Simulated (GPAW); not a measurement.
Planning a run of GPAW 26.7.0 on MgO (Fm-3m). The input:

```python
import json
import numpy as np
from gpaw.mpi import world
from gpaw.response.g0w0 import G0W0

gw = G0W0('full.gpw',
    filename='gw',
    kpts=[0],
    bands=(6, 10),
    ecut=150,
    nbands=78,
    integrate_gamma='WS',
    ppa=True)
gw.calculate()
res = {mode: {k: v for k, v in r.items() if k != 'sigma_eskwn'}
       for mode, r in gw.all_results.items()}

if world.rank == 0:
    with open('result.json', 'w') as f:
        json.dump(res, f, default=lambda x: x.tolist())
```

The database entry behind the starting cell differs from later determinations by our own check (about 0.1 % long), so it need not match the best structure at ambient conditions.

```sh
mpirun -n 4 gpaw python run.py
```

The stored states that it reads are on a 6×6×6 mesh. Symmetry: Fm-3m, No. 225, cubic system. Conventional cell: a = 4.217 Å, b = 4.217 Å, c = 4.217 Å, α = 90.00°, β = 90.00°, γ = 90.00°. Mg has 6 O at 2.11 Å nearest. Nearest to O lie 6 Mg at 2.11 Å. Farther neighbours and most contacts between anions are not listed.

Estimate wall time and host memory on 4 MPI ranks of Arm Neoverse V2, shared host.

It took 31 s; on shared hardware allow 16 s to 63 s. Peak host memory was 0.88 GiB.

The screening grows as filled bands × empty bands × pairs of k points, times the square of the screening basis for the matrix.

[Paths, hosts, dates, memory and timing lines, banners, echoed tables and standing remarks are left out of the program output.]

[Logs are printed without paths, hosts, clocks, repeated set-up lines and the standing remarks that a program may print on its own settings, such as how far it seeks lower states.]

[Runs of the session that timed out or met a known fault of the program may be left out.]

[Hosts, paths, dates, database ids (printed as entryN), source tags and the programs' standing remarks are cut or masked in the printed files.]
